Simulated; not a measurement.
# The valence band of SrCdSiS4 as photoemission sees it, part 2 of 5

What would valence photoemission of SrCdSiS4 look like, and what sets its shape? Spin–orbit coupling is left out of the bands unless a step names it.

DFT, r2SCAN, plane-wave PAW, default files, scalar-relativistic (the session's first sound run).

So far: The structure; Self-consistent run, DOS and bands.

## 2. Self-consistent run, DOS and bands (continued)

Shapes are the site's partial DOS without matrix elements, which overweights lines from ligand s bands. The intensity by emission energy less the core level's binding energy, zero at the valence-band maximum; read off at these points; 7 of 10 lines; values in % of the unpolarised maximum:

```
emission energy less the core level's binding energy (eV)  S K-beta  S K-beta, E along x  S K-beta, E along y  S K-beta, E along z  S L2,3  Si K-beta  Si K-beta, E along x
                                                   -18.00     0.230                0.246                0.229                0.216  0.0476      0.558                 0.521
                                                   -17.50     0.354                0.394                0.349                0.319   0.123      0.881                 0.829
                                                   -17.00     0.718                0.837                0.705                0.611   0.879       1.88                  1.81
                                                   -16.50     0.991                 1.18                0.977                0.821    1.63       2.64                  2.62
                                                   -16.00     0.668                0.774                0.662                0.567   0.536       1.85                  1.79
                                                   -15.50     0.444                0.488                0.442                0.402   0.197       1.50                  1.34
                                                   -15.00     0.496                0.541                0.496                0.452   0.424       1.87                  1.58
                                                   -14.50     0.901                 1.01                0.908                0.786    4.26       2.89                  2.25
                                                   -14.00      1.75                 2.00                 1.78                 1.48    21.8       5.16                  3.68
                                                   -13.50      1.76                 2.00                 1.78                 1.50    20.6       10.4                  7.01
                                                   -13.00      1.10                 1.26                 1.04                0.993    16.9       32.7                  20.5
                                                   -12.50      1.03                 1.25                0.857                0.993    76.6       85.5                  66.5
                                                   -12.00     0.984                 1.19                0.798                0.964    84.3       88.4                  95.7
                                                   -11.50     0.753                0.832                0.668                0.761    18.1       35.1                  46.0
                                                   -11.00     0.687                0.683                0.657                0.721    1.38       10.5                  13.1
                                                   -10.50     0.749                0.706                0.733                0.810   0.375       4.77                  5.36
                                                   -10.00     0.887                0.803                0.871                0.987   0.218       3.05                  3.24
                                                    -9.50      1.14                0.978                 1.11                 1.32   0.155       2.44                  2.48
                                                    -9.00      1.72                 1.35                 1.66                 2.14   0.159       2.58                  2.45
                                                    -8.50      3.46                 2.38                 3.28                 4.71   0.762       4.57                  3.93
                                                    -8.00      6.23                 4.14                 5.98                 8.56    2.90       8.86                  8.46
                                                    -7.50      6.40                 4.56                 6.38                 8.27    2.35       8.19                  9.08
                                                    -7.00      6.93                 5.24                 7.14                 8.41    1.48       4.63                  4.82
                                                    -6.50      11.9                 9.06                 12.3                 14.3    6.71       4.49                  3.72
                                                    -6.00      13.1                 10.4                 13.5                 15.5    7.84       5.77                  4.51
                                                    -5.50      10.5                 9.04                 10.7                 11.7    1.75       9.48                  6.87
                                                    -5.00      15.7                 14.0                 16.3                 16.9   0.951       24.9                  15.7
                                                    -4.50      30.4                 27.1                 29.9                 34.3    2.63       57.5                  45.3
                                                    -4.00      46.1                 43.0                 39.8                 55.5    4.27       89.6                  99.6
                                                    -3.50      53.2                 51.0                 44.9                 63.7    4.67       92.8                   113
                                                    -3.00      53.6                 51.1                 49.6                 60.1    3.61       65.5                  72.7
                                                    -2.50      60.1                 59.4                 60.7                 60.1    2.01       32.5                  31.9
                                                    -2.00      80.6                 86.2                 83.0                 72.4    1.51       18.1                  17.5
                                                    -1.50      97.3                  110                  103                 79.4    1.21       13.2                  13.0
                                                    -1.35      99.4                  112                  107                 79.0    1.08       12.0                  11.8
                                                    -1.25      99.9                  112                  109                 78.2   0.990       11.2                  11.0
                                                    -1.00      97.8                  108                  111                 75.0   0.768       9.35                  9.11
                                                    -0.50      75.8                 83.8                 82.6                 61.0   0.394       6.02                  6.15
                                                     0.00      37.8                 42.6                 37.6                 33.1   0.110       3.17                  3.42
                                                     0.50      14.5                 16.1                 14.4                 12.9  0.0248       1.69                  1.79
                                                     1.00      6.86                 7.55                 7.01                 6.02  0.0151       1.14                  1.19
```

Sums over each group's atoms; left-over states aren't shared out by site. Site centres, by row:

```
group  element  shell  occupied states  centre of occupied part (eV)  centre up to the window's top (eV)
  Cd1       Cd     5s            1.423                        -5.381                              0.8059
  Cd1       Cd     4d            19.95                        -7.636                              -7.614
  Sr3       Sr     5s           0.8111                        -6.686                               3.321
  Sr3       Sr     4p            11.68                        -16.56                              -16.56
  Sr3       Sr     5p           0.3135                        -8.955                              -8.593
   S5        S     3s            3.521                        -11.45                               -9.81
   S5        S     3p            10.02                        -2.446                              -1.405
   S7        S     3s            3.527                         -11.6                              -9.987
   S7        S     3p            9.951                        -2.622                              -1.515
   S9        S     3s            7.122                        -11.29                              -9.805
   S9        S     3p            19.88                        -2.318                                -1.2
 Si13       Si     3s            2.085                        -9.958                               -3.47
 Si13       Si     3p            4.432                        -7.064                              0.1482
```

The broadened DOS, unweighted empty DOS has structure finer than the step of the table below, so its rows give means over 0.5 eV, whole bins alone (the curve runs from -0.946 to 8.35 eV). Peaks (eV: height): 3.65: 5.61, 7.15: 12.9.

Broadened DOS, unweighted empty DOS against E, zero at the valence-band maximum; means over each step:

E (eV), broadened DOS, unweighted empty DOS (states/eV/cell) and a bar:
```
      2.0        0.0 
      2.5        0.0 
      3.0        0.5 #
      3.5        4.3 ##########
      4.0        4.0 ##########
      4.5        7.8 ###################
      5.0       11.3 ###########################
      5.5       10.8 ##########################
      6.0       11.6 ###########################
      6.5       12.0 ############################
      7.0       12.7 ##############################
      7.5       12.0 ############################
      8.0       10.0 ########################
```

The spectra weight each projected shell by its atomic cross section (Dirac–Hartree–Slater) and angular factor, for linear light with the analyser at 0° from the polarisation. Broadening, on top of any smearing of the DOS itself: a Gaussian of 0.35 eV and a Lorentzian of 0.1 eV plus 0 times the binding energy (full widths), Fermi edge at 20 K. Curves are cut 10 eV under the photon energy, above any shell that the free atom's threshold puts out of reach, or at the lower edge of the window: 11.1 eV at 21.2 eV, 18.2 eV at 60 eV, 18.2 eV at 400 eV, 18.2 eV at 1486.7 eV and 18.2 eV at 8047.8 eV. A star in tables and legends marks shells that hold the states left over by the projection (1.2 % of the filled ones), a stand-in for orbitals that the files don't project on. Dipole terms alone, which is rough above 3 keV; no background, satellites or final-state effects.

Share of each shell in the spectrum's area (%), by photon energy:

```
 shell  21.2 eV  60 eV  400 eV  1486.7 eV  8047.8 eV
 Cd 5s      0.0    0.1     0.3        0.6        3.3
 Cd 4d     11.8   74.5    45.5       48.7       21.2
 Sr 4p      0.0    2.4    13.1       22.4       33.1
  S 3s      0.0    7.5    14.3       17.3       36.1
  S 3p     85.3   13.3    24.0        8.9        2.7
 Si 3s      0.3    0.8     1.3        1.4        2.5
Sr 4d*      1.8    0.0     0.3        0.1        0.0
```

At this level the gap is 3.27 eV on the path.

Run time: 3.9 min on 4 threads of Arm Neoverse V2, shared host (SCF, bands and DOS, r2SCAN, SrCdSiS4, 14 atoms, k-mesh 2×4×4, cutoff 500 eV, dense mesh 4×8×8).

(Continued in part 3 of 5.)

[Logs are printed without paths, hosts, clocks, repeated set-up lines and the standing remarks that a program may print on its own settings, such as how far it seeks lower states.]

[Hosts, paths, dates, database ids (printed as entryN), source tags and the programs' standing remarks are cut or masked in the printed files.]

[Maps of the electrostatic potential energy from the program leave out the sawtooth potential of an applied field or a dipole correction, so their vacuum need not be flat; work functions include it.]

[Peak lists hold at most the 14 tallest peaks of each spectrum; further lines can be left out.]
